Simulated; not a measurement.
**C_Zn in ZnO (P6_3mc), charge +1**

Aim: the structure, spin and electronic states of C_Zn in ZnO (P6_3mc) with charge +1. The model is a cell of 72 host atoms with 1 Zn taken out and 1 C put in.

Method: plane-wave PAW DFT, r2SCAN; relaxation and single points of a defect supercell at fixed charge in a uniform background.

### Step 1. Starting point

The cell holds 72 atoms: 35 Zn, 36 O and 1 C. Its edges and angles: a = 9.705 Å, b = 9.705 Å, c = 10.424 Å, α = 90.0°, β = 90.0°, γ = 120.0°. It derives from ZnO (space group P6_3mc). Nearest the centre at fractional (0.444, 0.556, 0.500): C38 at 0.00 Å, O11 at 1.97 Å, O43 at 1.97 Å, O35 at 1.97 Å, O40 at 1.98 Å, Zn9 at 3.21 Å, Zn41 at 3.21 Å, Zn13 at 3.21 Å. The cell carries charge +1.

Coordinates:

```xyz
72
Lattice="9.7047 0.0000 0.0000 -4.8523 8.4045 0.0000 0.0000 0.0000 10.4244" Properties=species:S:1:pos:R:3 pbc="T T T"
Zn    1.6174    0.9338    2.6083
Zn    0.0000    1.8677    0.0022
O     1.6174    0.9338    4.5862
O     0.0000    1.8677    1.9801
Zn    1.6174    0.9338    7.8205
Zn    0.0000    1.8677    5.2144
O     1.6174    0.9338    9.7984
O     0.0000    1.8677    7.1923
Zn    0.0000    3.7353    2.6083
Zn   -1.6174    4.6692    0.0022
O     0.0000    3.7353    4.5862
O    -1.6174    4.6692    1.9801
Zn    0.0000    3.7353    7.8205
Zn   -1.6174    4.6692    5.2144
O     0.0000    3.7353    9.7984
O    -1.6174    4.6692    7.1923
Zn   -1.6174    6.5368    2.6083
Zn   -3.2349    7.4707    0.0022
O    -1.6174    6.5368    4.5862
O    -3.2349    7.4707    1.9801
Zn   -1.6174    6.5368    7.8205
Zn   -3.2349    7.4707    5.2144
O    -1.6174    6.5368    9.7984
O    -3.2349    7.4707    7.1923
Zn    4.8523    0.9338    2.6083
Zn    3.2349    1.8677    0.0022
O     4.8523    0.9338    4.5862
O     3.2349    1.8677    1.9801
Zn    4.8523    0.9338    7.8205
Zn    3.2349    1.8677    5.2144
O     4.8523    0.9338    9.7984
O     3.2349    1.8677    7.1923
Zn    3.2349    3.7353    2.6083
Zn    1.6174    4.6692    0.0022
O     3.2349    3.7353    4.5862
O     1.6174    4.6692    1.9801
Zn    3.2349    3.7353    7.8205
C     1.6174    4.6692    5.2144
O     3.2349    3.7353    9.7984
O     1.6174    4.6692    7.1923
Zn    1.6174    6.5368    2.6083
Zn    0.0000    7.4707    0.0022
O     1.6174    6.5368    4.5862
O     0.0000    7.4707    1.9801
Zn    1.6174    6.5368    7.8205
Zn    0.0000    7.4707    5.2144
O     1.6174    6.5368    9.7984
O     0.0000    7.4707    7.1923
Zn    8.0872    0.9338    2.6083
Zn    6.4698    1.8677    0.0022
O     8.0872    0.9338    4.5862
O     6.4698    1.8677    1.9801
Zn    8.0872    0.9338    7.8205
Zn    6.4698    1.8677    5.2144
O     8.0872    0.9338    9.7984
O     6.4698    1.8677    7.1923
Zn    6.4698    3.7353    2.6083
Zn    4.8523    4.6692    0.0022
O     6.4698    3.7353    4.5862
O     4.8523    4.6692    1.9801
Zn    6.4698    3.7353    7.8205
Zn    4.8523    4.6692    5.2144
O     6.4698    3.7353    9.7984
O     4.8523    4.6692    7.1923
Zn    4.8523    6.5368    2.6083
Zn    3.2349    7.4707    0.0022
O     4.8523    6.5368    4.5862
O     3.2349    7.4707    1.9801
Zn    4.8523    6.5368    7.8205
Zn    3.2349    7.4707    5.2144
O     4.8523    6.5368    9.7984
O     3.2349    7.4707    7.1923
```

The host's dielectric constants go in as inputs: (5.30, 5.30, 5.34) for the electrons alone, (10.07, 10.07, 10.93) with the ions, from a response run on this crystal (DFPT, PBEsol) at that run's own cell.

The cell's shortest repeat is 9.7 Å.

The total moment is held at 1 μB.

### Step 2. Relaxing the atoms, r2SCAN

Each atom starts 0.05 Å or so off its site in a random direction: a symmetric start keeps its symmetry, and would miss off-centre moves and Jahn–Teller distortions. Forces are taken at one point at (¼, ¼, ¼). The cell holds 1 electron fewer than the neutral one, with a uniform background that keeps it neutral on the whole. The electron count is odd, so at least one spin is unpaired; this run locks the moment at 1 μB.

File qp1_M1.relax/input.yaml:

```yaml
crystal:
  lattice:
    - [3.23489549, 0.0, 0.0]
    - [-1.61744775, 2.80150168, 0.0]
    - [0.0, 0.0, 5.2122085]
  atoms:
    - { symbol: Zn, position: [0.66666667, 0.33333333, 0.50041752] }
    - { symbol: Zn, position: [0.33333333, 0.66666667, 0.00041752] }
    - { symbol: O, position: [0.66666667, 0.33333333, 0.87989248] }
    - { symbol: O, position: [0.33333333, 0.66666667, 0.37989248] }
  supercell: [3, 3, 2]
  defects: [{ substitution: { at: 37, symbol: C } }]
total_charge: 1
basis:
  ecutwfc: 500
  xc_grid: 2
hamiltonian:
  xc: r2scan
  pseudopotentials: { kind: paw, paw: { folder: soft_1 } }
kpoints:
  mp_grid: { grid: [1, 1, 1], shift: [0.25, 0.25, 0.25] }
magnetization:
  spin_polarized: true
  initial_magnetization: 1
  spin_locking: { lock_magnetization: hard }
scf:
  occupations: { method: fixed }
  max_iter: 80
output:
  forces: true
  charged_corrections: { epsilon: [5.3, 5.3, 5.34], static_epsilon: [10.07, 10.07, 10.93] }
relax:
  f_tol: 0.02
  max_steps: 80
  random_displacement: { amplitude: 0.05, seed: 2533 }
checkpoint:
  write: "../qp1_M1.relax.run"
  compress: false
  write_wavefunctions: true
  write_every: 100000
```

Run with:

```
> dft run input.yaml --threads 4 --pin off --max-ram 15073MiB --backend cpu --events-out ev --progress --plain --runs-dir out
```

Numbers of over 12 decimals in the logs are rounded to 6 here.

The program printed:

```text
[... repeated set-up lines and file paths are left out, and long positions are rounded to six places ...]
Warning: This run holds its total moment fixed (magnetization.spin_locking.lock_magnetization: hard) and mixes its density by anderson or broyden (scf.mixing.algorithm, typed or taken by auto). [...]
Engine: dft, aarch64-unknown-linux-gnu
Pseudopotentials: kind: paw
Pseudopotential: Zn, paw, valence charge 12, recommended cutoff 500 eV (meta_gga), soft_1/Zn.paw
Pseudopotential: O, paw, valence charge 6, recommended cutoff 500 eV (meta_gga), soft_1/O.paw
Pseudopotential: C, paw, valence charge 4, recommended cutoff 500 eV (meta_gga), soft_1/C.paw
Functional definition: r2SCAN
  parameter k0 = 0.174
  parameter k1 = 0.065
  parameter a1 = 4.9479
  exchange = r2scan_x(k0 = k0, k1 = k1, a1 = a1)
  correlation = r2scan_c
Crystal: 72 atoms, lattice volume = 850.248 Å³
Basis set: ecut = 500 eV, 21561 PW (Γ), exchange–correlation on 144×144×160 points (8 copies of the dense FFT grid, shifted against one another)
Bands: 392, of which v1, the nominal top of the filled ones, is band 320 counted from 1 (319 counted from 0)
Symmetry: 1 space group operations
k-points: 1
Non-local potential: Zn, projectors of the file, l = 0: 2, l = 1: 2, l = 2: 3, l = 3: 1
Non-local potential: O, projectors of the file, l = 0: 2, l = 1: 2, l = 2: 1
Non-local potential: C, projectors of the file, l = 0: 2, l = 1: 2, l = 2: 1
PAW form: soft (Blöchl's): semilocal exchange-correlation on the pseudo side does not see the compensation charge
PAW frozen core: Zn, regenerated for the run's functional (the file was generated under x = pbe(κ = 0.804, μ = 0.219515), c = pbe(β = 0.066725))
PAW frozen core: O, regenerated for the run's functional (the file was generated under x = pbe(κ = 0.804, μ = 0.219515), c = pbe(β = 0.066725))
PAW frozen core: C, regenerated for the run's functional (the file was generated under x = pbe(κ = 0.804, μ = 0.219515), c = pbe(β = 0.066725))
PAW one-centre angular grid: Zn, 590 points (default); XC on 160 Gauss nodes
PAW one-centre angular grid: O, 302 points (default); XC on 160 Gauss nodes
PAW one-centre angular grid: C, 302 points (default); XC on 219 of its mesh's 2255 points in the sphere
Initial density: superposition of atomic densities (chi_scale 0.1, normalization cell, long waves kept (reshape's long-wave potential 0.43 eV rms))
Starting moments: Σ|m| = 1 μB on 72 of 72 sites
Initial wavefunctions: pseudopotential atomic-orbital guess
Functional: x = r2scan, c = r2scan; τ floored in thin density (d = 2e-4 eV/Å³)
SCF iter   1: F=—  HF=-137168.317851 eV  |F-HF|=—  |Δ(HF+E_count)|=         —  Δρ=6.88e-2 (↑6.57e-2 ↓6.88e-2)  dr2=1.03e2  dr2_τ=4.90e-1  dr2_m=4.76e-2  M=1.000 μB ∫|m|=1.001 μB  β_m=1.20  ethr=3.10e-3  ⟨swp⟩=4.0  Hψ=2862  notcnv=0  defer=138
preconditioner: auto → Resta (q_TF=auto, 2.601 Å⁻¹)  ε∞=5.6  [insulator: Δε(μ)=0.495 eV  Ē_g=14.940 eV  n_scr=242 (ndim 8)  ℏωp=32.2 eV  f_vac=0.000  ε∞_Penn≈5.6]
spin=Collinear: Resta preconditioning applied to the charge; magnetization (m = ρ↑ − ρ↓) channel mixes plain (no charge-response kernel on spin).
SCF iter   2: F=—  HF=-137146.930939 eV  |F-HF|=—  |Δ(HF+E_count)|=    2.14e1  Δρ=3.55e-2 (↑3.53e-2 ↓3.55e-2)  dr2=3.16e1  dr2_τ=1.06e-1  dr2_m=6.26e-2  M=1.000 μB ∫|m|=1.108 μB  β_m=1.20  ethr=3.10e-3  ⟨swp⟩=2.0  Hψ=1429  notcnv=0  defer=137  κ⁻¹=1.0e0(r=1)
SCF iter   3: F=—  HF=-137141.794156 eV  |F-HF|=—  |Δ(HF+E_count)|=    5.14e0  Δρ=1.02e-2 (↑1.02e-2 ↓9.71e-3)  dr2=3.54e0  dr2_τ=2.85e-2  dr2_m=5.50e-2  M=1.000 μB ∫|m|=1.331 μB  β_m=1.20  ethr=3.10e-3  ⟨swp⟩=2.5  Hψ=1441  notcnv=0  defer=138  κ⁻¹=3.2e-2(r=2)
SCF iter   4: F=—  HF=-137141.292218 eV  |F-HF|=—  |Δ(HF+E_count)|=   5.02e-1  Δρ=6.61e-3 (↑6.37e-3 ↓6.61e-3)  dr2=1.37e0  dr2_τ=1.06e-2  dr2_m=2.72e-3  M=1.000 μB ∫|m|=1.214 μB  β_m=1.20  ethr=5.55e-4  ⟨swp⟩=2.0  Hψ=1462  notcnv=0  defer=141  κ⁻¹=9.4e-3(r=3)
SCF iter   5: F=—  HF=-137141.654500 eV  |F-HF|=—  |Δ(HF+E_count)|=   3.62e-1  Δρ=3.78e-3 (↑3.78e-3 ↓3.76e-3)  dr2=2.68e-1  dr2_τ=3.09e-3  dr2_m=1.77e-3  M=1.000 μB ∫|m|=1.224 μB  β_m=1.20  ethr=2.15e-4  ⟨swp⟩=3.0  Hψ=1465  notcnv=0  defer=140  κ⁻¹=1.9e-3(r=4)
SCF iter   6: F=—  HF=-137141.789324 eV  |F-HF|=—  |Δ(HF+E_count)|=   1.35e-1  Δρ=2.52e-3 (↑2.52e-3 ↓2.42e-3)  dr2=1.01e-1  dr2_τ=6.18e-4  dr2_m=1.27e-3  M=1.000 μB ∫|m|=1.261 μB  β_m=1.20  ethr=4.20e-5  ⟨swp⟩=3.0  Hψ=1294  notcnv=0  defer=141  κ⁻¹=6.7e-4(r=5)
SCF iter   7: F=—  HF=-137141.774312 eV  |F-HF|=—  |Δ(HF+E_count)|=   1.50e-2  Δρ=1.76e-3 (↑1.72e-3 ↓1.76e-3)  dr2=5.74e-2  dr2_τ=2.90e-4  dr2_m=1.70e-4  M=1.000 μB ∫|m|=1.263 μB  β_m=1.20  ethr=1.59e-5  ⟨swp⟩=2.0  Hψ=935  notcnv=0  defer=141  κ⁻¹=7.9e-5(r=6)
SCF iter   8: F=—  HF=-137141.739569 eV  |F-HF|=—  |Δ(HF+E_count)|=   3.47e-2  Δρ=3.92e-4 (↑3.92e-4 ↓3.76e-4)  dr2=3.38e-3  dr2_τ=3.54e-5  dr2_m=1.37e-4  M=1.000 μB ∫|m|=1.264 μB  β_m=1.20  ethr=8.99e-6  ⟨swp⟩=2.5  Hψ=1221  notcnv=0  defer=141  κ⁻¹=2.0e-5(r=7)
SCF iter   9: F=—  HF=-137141.743337 eV  |F-HF|=—  |Δ(HF+E_count)|=   3.77e-3  Δρ=4.11e-4 (↑4.11e-4 ↓4.10e-4)  dr2=2.07e-3  dr2_τ=1.32e-5  dr2_m=3.32e-5  M=1.000 μB ∫|m|=1.268 μB  β_m=1.20  ethr=5.29e-7  ⟨swp⟩=2.0  Hψ=1427  notcnv=0  defer=141  κ⁻¹=9.8e-6(r=8)
SCF iter  10: F=—  HF=-137141.746054 eV  |F-HF|=—  |Δ(HF+E_count)|=   2.72e-3  Δρ=2.55e-4 (↑2.52e-4 ↓2.55e-4)  dr2=8.17e-4  dr2_τ=4.36e-6  dr2_m=5.57e-6  M=1.000 μB ∫|m|=1.269 μB  β_m=1.20  ethr=3.25e-7  ⟨swp⟩=2.0  Hψ=1133  notcnv=0  defer=141  κ⁻¹=3.7e-6(r=8)
SCF iter  11: F=—  HF=-137141.747165 eV  |F-HF|=—  |Δ(HF+E_count)|=   1.11e-3  Δρ=9.27e-5 (↑9.15e-5 ↓9.27e-5)  dr2=1.48e-4  dr2_τ=1.85e-6  dr2_m=1.18e-6  M=1.000 μB ∫|m|=1.268 μB  β_m=1.20  ethr=1.28e-7  ⟨swp⟩=2.0  Hψ=1124  notcnv=0  defer=141  κ⁻¹=1.6e-5(r=8)
SCF iter  12: F=—  HF=-137141.747230 eV  |F-HF|=—  |Δ(HF+E_count)|=   6.46e-5  Δρ=3.76e-5 (↑3.76e-5 ↓3.65e-5)  dr2=2.24e-5  dr2_τ=3.11e-7  dr2_m=8.80e-8  M=1.000 μB ∫|m|=1.267 μB  β_m=1.20  ethr=2.32e-8  ⟨swp⟩=2.0  Hψ=1286  notcnv=0  defer=141  κ⁻¹=5.4e-6(r=8)
SCF iter  13: F=—  HF=-137141.747253 eV  |F-HF|=—  |Δ(HF+E_count)|=   2.27e-5  Δρ=2.04e-5 (↑2.01e-5 ↓2.04e-5)  dr2=5.14e-6  dr2_τ=5.88e-8  dr2_m=4.57e-8  M=1.000 μB ∫|m|=1.267 μB  β_m=1.20  ethr=1.56e-9  ⟨swp⟩=3.0  Hψ=2070  notcnv=0  κ⁻¹=1.4e-5(r=8)
SCF iter  14: F=-137141.747275 eV  HF=-137141.747274 eV  |F-HF|=1.73e-6  |Δ(HF+E_count)|=   2.13e-5  Δρ=8.18e-6 (↑7.83e-6 ↓8.18e-6)  dr2=7.62e-7  dr2_τ=1.50e-8  dr2_m=8.22e-9  M=1.000 μB ∫|m|=1.267 μB  ethr=8.04e-10  ⟨swp⟩=3.0  Hψ=2069  notcnv=0
SCF 1 converged in 14 iterations: F = -137141.747275 eV  dr2 = 7.62e-7
[...]
SCF iter   3: F=—  HF=-137147.333537 eV  |F-HF|=—  |Δ(HF+E_count)|=   2.57e-5  Δρ=6.37e-5 (↑6.21e-5 ↓6.37e-5)  dr2=6.41e-5  dr2_τ=4.41e-7  dr2_m=3.31e-8  M=1.000 μB ∫|m|=1.049 μB  β_m=1.20  ethr=2.86e-8  ⟨swp⟩=2.0  Hψ=934  notcnv=0  defer=134  κ⁻¹=5.9e-2(r=2)
SCF iter   4: F=—  HF=-137147.334220 eV  |F-HF|=—  |Δ(HF+E_count)|=   6.83e-4  Δρ=1.13e-5 (↑1.13e-5 ↓1.07e-5)  dr2=3.51e-6  dr2_τ=3.86e-8  dr2_m=2.71e-8  M=1.000 μB ∫|m|=1.049 μB  β_m=1.20  ethr=1.00e-8  ⟨swp⟩=2.0  Hψ=1259  notcnv=0  defer=134  κ⁻¹=3.3e-3(r=3)
SCF iter   5: F=—  HF=-137147.334220 eV  |F-HF|=—  |Δ(HF+E_count)|=   6.18e-7  Δρ=5.81e-6 (↑5.81e-6 ↓5.68e-6)  dr2=1.38e-6  dr2_τ=1.04e-8  dr2_m=7.01e-9  M=1.000 μB ∫|m|=1.049 μB  β_m=1.20  ethr=5.49e-10  ⟨swp⟩=2.0  Hψ=1245  notcnv=0  defer=134  κ⁻¹=1.0e-3(r=4)
SCF iter   6: F=—  HF=-137147.334221 eV  |F-HF|=—  |Δ(HF+E_count)|=   2.37e-7  Δρ=3.51e-6 (↑3.40e-6 ↓3.51e-6)  dr2=6.24e-7  dr2_τ=3.11e-9  dr2_m=1.42e-9  M=1.000 μB ∫|m|=1.049 μB  β_m=1.20  ethr=2.17e-10  ⟨swp⟩=2.0  Hψ=1010  notcnv=0  defer=134  κ⁻¹=1.6e-4(r=5)
SCF iter   7: F=—  HF=-137147.334221 eV  |F-HF|=—  |Δ(HF+E_count)|=   2.24e-9  Δρ=1.29e-6 (↑1.21e-6 ↓1.29e-6)  dr2=6.71e-8  dr2_τ=5.19e-10  dr2_m=1.22e-9  M=1.000 μB ∫|m|=1.049 μB  β_m=1.20  ethr=1.56e-11  ⟨swp⟩=3.0  Hψ=2655  notcnv=0  κ⁻¹=4.6e-5(r=6)
SCF iter   8: F=-137147.334221 eV  HF=-137147.334221 eV  |F-HF|=1.08e-8  |Δ(HF+E_count)|=   4.66e-9  Δρ=9.09e-7 (↑9.09e-7 ↓8.98e-7)  dr2=1.89e-8  dr2_τ=1.69e-10  dr2_m=1.15e-10  M=1.000 μB ∫|m|=1.049 μB  ethr=1.05e-11  ⟨swp⟩=3.0  Hψ=2005  notcnv=0
SCF 12 converged in 8 iterations: F = -137147.334221 eV  dr2 = 1.89e-8
relax step  12: F+E_penalty+E_count = -137147.33422054 eV  Δ(F+E_penalty+E_count) = -2.361e-4 eV  max|allowed force component| = 1.205e-2 eV/Å  Δτ_max = 0.0032 Å  (8 SCF iters, accepted)
NSCF: frozen V_eff on 1 k-points
the band table was solved once a step of the walk had ended and its energy, with any forces and stress, was formed, with the checks that follow a solve (3179 applications of the Hamiltonian). They found nothing against the state; [...]
iter 1 solved again at ethr=3.00e-12 eV; its pass at ethr=3.10e-3 eV (dr2=1.91e-8 eV) is discarded
SCF iter   1: F=—  HF=-137147.334221 eV  |F-HF|=—  |Δ(HF+E_count)|=         —  Δρ=9.08e-7 (↑9.08e-7 ↓8.97e-7)  dr2=1.89e-8  dr2_τ=1.68e-10  dr2_m=1.16e-10  M=1.000 μB ∫|m|=1.049 μB  β_m=1.20  ethr=3.00e-12  ⟨swp⟩=3.0  Hψ=2814  notcnv=0
SCF iter   2: F=-137147.334221 eV  HF=-137147.334221 eV  |F-HF|=6.23e-9  |Δ(HF+E_count)|=   8.64e-9  Δρ=6.43e-7 (↑6.39e-7 ↓6.43e-7)  dr2=1.03e-8  dr2_τ=8.16e-11  dr2_m=4.17e-12  M=1.000 μB ∫|m|=1.049 μB  ethr=2.95e-12  ⟨swp⟩=3.0  Hψ=1439  notcnv=0
SCF 13 converged in 2 iterations: F = -137147.334221 eV  dr2 = 1.03e-8
NSCF: frozen V_eff on 1 k-points
the band table was solved once a step of the walk had ended and its energy, with any forces and stress, was formed, with the checks that follow a solve (2242 applications of the Hamiltonian). They found nothing against the state; [...]
SCF converged after 2 iterations
Stability not checked: this state was not tested for a lower state beside it, because the mixer in use, unlike msr1, does not test its closes by its own steps (another_mixer; see scf.mixing.algorithm and scf.lower_state_search)
Magnetization: 1.0000 μB (320.0000 up, 319.0000 down)
Absolute magnetization: 1.0660 μB (∫|ρ↑−ρ↓|, with the PAW one-centre terms)
Spin contamination: 0.0003 ħ² per cell (⟨S²⟩ above its minimum at these occupations)
Per-site moments (μB) at R_I (Å): [(0.00143209, 0.808061), (0.00176915, 0.813316), (0.010792, 0.799937), [... 69 left out ...]
Free energy (F): -137147.334221 eV
Harris-Foulkes:  -137147.334221 eV  (|F-HF|=6.23e-9)
Internal energy: -137147.334221 eV  (E = F + TS)
E sigma→0 (E₀):  -137147.334221 eV
Fermi energy:    9.175224 (↑ 9.175224, ↓ 6.600650) eV
--- Per-component energies (eV) ---
  E_band       = 713.109050
  E_kinetic    = 11251.650780
  E_local      = -78499.159348  (includes V_loc(G=0)·N_el)
  E_nonlocal   = 30987.639266
  E_hartree    = 29571.016816
  E_xc         = -5006.210420
  E_vxc        = -5477.703641  (∫ρ·V_xc dr)
  E_paw        = -73176.820925  (= ΣΔE_a)
  E_vpaw       = -17014.703898  (= ΣTr[D̂ρ^β])
  E_aug_tail   = 0.011747  (compensation charges beyond the density's cutoff)
  E_vtau       = 323.339531  (kinetic-family band-sum trace: ∫τ·v_τ [+ j·A + Jᵃ·Aᵃ] dr)
  E_ewald      = -52267.895892
  E_core_change = -7.566245  (= ΣΔE_core)
  E_smearing   = -0.000000  (= −TS)
  E_closure    = -0.000000  (closes the sum)
  E_deformation_potential = 13.996388  (in the stress; not in F)
  Σ components = -137147.334221   (vs F -137147.334221, Δ=0.00e0)
--- Forces (eV/Å), atoms counted from 1 ---
  atom   1  Zn     0.00302148    -0.00249752     0.00165869
  atom   2  Zn    -0.00071350    -0.00073507     0.00192018
  [... 6 atoms left out ...]
  atom   9  Zn    -0.00227091    -0.00434644     0.00150666
  [... 1 atom left out ...]
  atom  11  O      0.01207510     0.00826596     0.00047220
  [... 1 atom left out ...]
  atom  13  Zn    -0.00121138    -0.00084222     0.00144223
  [... 19 atoms left out ...]
  atom  33  Zn     0.00437943     0.00021572     0.00083372
  [... 1 atom left out ...]
  atom  35  O     -0.00747250     0.00236752     0.00537052
  [... 2 atoms left out ...]
  atom  38  C     -0.00563186    -0.00532211    -0.00294207
  [... 1 atom left out ...]
  atom  40  O      0.00426332    -0.00272740    -0.00530120
  atom  41  Zn     0.00005197     0.00585257     0.00280873
  [... 1 atom left out ...]
  atom  43  O      0.00070211    -0.00948647    -0.00283851
  [... 1 atom left out ...]
  atom  45  Zn     0.00058327     0.00006061     0.00285946
  [... 27 atoms left out ...]
  max |Σ_I F_I| component: 3.71e-3 eV/Å
--- Charged-cell corrections in eV (Makov–Payne, q = +1.000 e, ε = [10.070, 10.070, 10.930]) ---
  F (periodic)     = -137147.334221  (uncorrected; the corrections below are reported, never added to it)
  E_corr1          = +0.209311  (monopole, q²α_M/2ε̄L, of the cell on which ε is isotropic)
  F Makov-Payne    = -137147.124909  (F + E_corr1; no measured alignment; for a localised charge, not one spread in a band: unchecked)
  no potential alignment in this run, which stands beside a crystal: run the host's input off dft write-host-input, and read the two finished runs by dft place-levels (neither reads a slab, a wire or a sheet, whose cell leaves a vacuum)
--- Band table (eV) ---
  k-point 0 ↑: bands = ["-16.2290", "-12.9584", "-12.9435", "-12.9127", [... 384 left out ...] "17.4737", "17.5523", "17.6089", "17.6734"]
  k-point 0 ↓: bands = ["-16.2106", "-12.9356", "-12.9228", "-12.8895", [... 384 left out ...] "17.5055", "17.5860", "17.6424", "17.7044"]
--- Relaxed structure (12 steps of the walk, 11 accepted, 0 SCFs on fresh bases) ---
  F+E_penalty+E_count = -137147.33422054 eV   max|allowed force component| = 1.205e-2 eV/Å
  atoms:
    - { symbol: Zn, position: [0.221900, 0.110644, 0.246964] }
    - { symbol: Zn, position: [0.111867, 0.224966, 0.000800] }
    [... 6 atoms left out ...]
    - { symbol: Zn, position: [0.229143, 0.447817, 0.251950] }
    [... 1 atom left out ...]
    - { symbol: O, position: [0.283526, 0.475089, 0.456178] }
    [... 1 atom left out ...]
    - { symbol: Zn, position: [0.220637, 0.443505, 0.742311] }
    [... 19 atoms left out ...]
    - { symbol: Zn, position: [0.551724, 0.447643, 0.252475] }
    [... 1 atom left out ...]
    - { symbol: O, position: [0.524957, 0.474723, 0.456213] }
    [... 2 atoms left out ...]
    - { symbol: C, position: [0.443858, 0.555518, 0.501000] }
    [... 1 atom left out ...]
    - { symbol: O, position: [0.444103, 0.555612, 0.639689] }
    - { symbol: Zn, position: [0.551906, 0.770571, 0.252123] }
    [... 1 atom left out ...]
    - { symbol: O, position: [0.524471, 0.716278, 0.456259] }
    [... 1 atom left out ...]
    - { symbol: Zn, position: [0.556191, 0.779058, 0.742603] }
    [... 27 atoms left out ...]
```

The job ended after 16 min (4 threads of Arm Neoverse V1, shared host; peak memory 5 GiB; 63 min of CPU time).

Relaxation path:

```
step  energy less that of the first step (eV)  largest force component (eV/Å)
   1                                   0.0000                          2.1212
   2                                  -1.5608                          1.9738
   3                                  -3.1647                          2.3050
   4                                  -4.4426                          2.2538
   5                                  -4.2338                          9.1397
   6                                  -5.0215                          1.8979
   7                                  -5.3287                          0.8201
   8                                  -5.5712                          0.3356
   9                                  -5.5757                          0.4402
  10                                  -5.5867                          0.0245
  11                                  -5.5867                          0.0251
  12                                  -5.5869                          0.0121
```

Relaxation step 5 was tried and not accepted.

The atoms that moved most (Å, from the sites as typed, ahead of the random displacement, the mean shift of all atoms taken out):

| atom | dx | dy | dz | length |
| --- | --- | --- | --- | --- |
| O11 | 0.448 | 0.259 | 0.172 | 0.545 |
| O43 | -0.001 | -0.516 | 0.172 | 0.544 |
| O35 | -0.442 | 0.256 | 0.172 | 0.539 |
| O40 | -0.002 | 0.002 | -0.521 | 0.521 |
| O15 | 0.015 | 0.009 | -0.091 | 0.093 |
| O39 | -0.016 | 0.008 | -0.088 | 0.090 |
| O47 | 0.001 | -0.018 | -0.088 | 0.090 |
| Zn13 | -0.009 | -0.007 | -0.080 | 0.081 |

The largest force component ends at 0.0121 eV/Å, within the tolerance of 0.02 eV/Å. The energy fell by 5.59 eV, counted from the randomly displaced start.

Neighbours of C38 at the end:

```
atom  distance (Å)
 O11         1.426
 O43         1.429
 O35         1.439
 O40         1.446
Zn13         3.138
Zn45         3.142
Zn37         3.146
 Zn9         3.162
Zn41         3.162
Zn33         3.162
```

Among the atoms that came to bonding distance: O11–C38 1.43 Å (from 1.97); O35–C38 1.44 Å (from 1.97); O40–C38 1.45 Å (from 1.98).

(Part 1 of 2 ends here.)

[Logs are printed without paths, hosts, clocks, repeated set-up lines and the standing remarks that a program may print on its own settings, such as how far it seeks lower states.]

[Hosts, paths, dates, database ids (printed as entryN), source tags and the programs' standing remarks are cut or masked in the printed files.]

[A defect's name tells the site on which it was built; relaxed atoms can leave that site.]

[For some hosts the program warned that the k-mesh of the response run may be too coarse for force constants and the static dielectric constant; such warnings are not shown here.]
